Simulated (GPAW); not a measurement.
# The O K excitation threshold of Cu2O (Cuprite, Pn-3m) under uniform strain

For each volume the threshold was computed as E(hole) − E(ground) plus the lowest empty eigenvalue of the hole cell (GPAW, PBE + U, 12-atom cell, total energies on 4×4×4 k points, the eigenvalue on 6×6×6, hole spin-polarised). The values are raw; only their change is used. The threshold is the spectrum's zero, where absorption may be weak, not the visible edge.

| volume | ln(V/V₀) | threshold (eV) |
| --- | --- | --- |
| V × 0.94 | -0.06188 | 530.260 |
| V × 0.97 | -0.03046 | 530.057 |
| V × 1 | +0.00000 | 529.871 |
| V × 1.03 | +0.02956 | 529.695 |
| V × 1.06 | +0.05827 | ? |

The database entry behind the starting cell differs from later determinations by our own check (0.1 to 0.3 % short, probably kX units), so it need not match the best structure at ambient conditions.

Q: Fit a straight line in ln(V/V₀), give its slope, and predict the threshold at V × 1.06.

The means of the given rows are x̄ = -0.01570 and Ē = 529.971 eV. Σ(x − x̄)(E − Ē) = -0.02868 and Σ(x − x̄)² = 0.004645, so the slope is -6.17 eV, and the line passes the given rows within 0.005 eV. At x = +0.05827 it gives 529.971 + (-6.17) × (+0.07397) = 529.514 eV. The run gives 529.521 eV, a miss of -0.007 eV over a total move of -0.739 eV. The slope is the clamped-ion volume deformation potential of the lowest empty level of the hole cell on this mesh (the hole may pull it below the band edge) against the O 1s level, with the hole's relaxation included: the threshold falls by 0.062 eV for 1 % of expansion. The charged cell's image error also scales with the cell's size and isn't taken out.

Wall times in the study that this comes from, which may hold more runs than are used here (GPAW, PBE+U, spin-polarised, Cu2O, cutoff 500 eV), all on 4 MPI ranks of Arm Neoverse V1, shared host:

| run | atoms | k-mesh | spectrum's k-mesh | empty bands | core hole | wall time |
| --- | --- | --- | --- | --- | --- | --- |
| SCF | 6 | 6×6×6 | – | – | – | 42 s |
| core-level spectrum | 12 | 4×4×4 | 6×6×6 | 95 | FCH | 5.3 min |
| core-level spectrum | 12 | 4×4×4 | 6×6×6 | 89 | FCH | 5 min |
| core-level spectrum | 12 | 4×4×4 | 6×6×6 | 92 | FCH | 5.2 min |
| core-level spectrum | 12 | 4×4×4 | 6×6×6 | 98 | FCH | 5.7 min |
| core-level spectrum | 12 | 4×4×4 | 6×6×6 | 100 | FCH | 6.2 min |

[Hosts, paths, dates, database ids (printed as entryN), source tags and the programs' standing remarks are cut or masked in the printed files.]

[Lists of maxima count a maximum above −3 eV only where it reaches 4 % of the highest in the window and stands out from its surroundings by 2 % of it (1.5 % where it reaches 55 %); shoulders and weaker maxima are passed over, and of the rest the first, up to two pre-edge ones and the few strongest are named.]
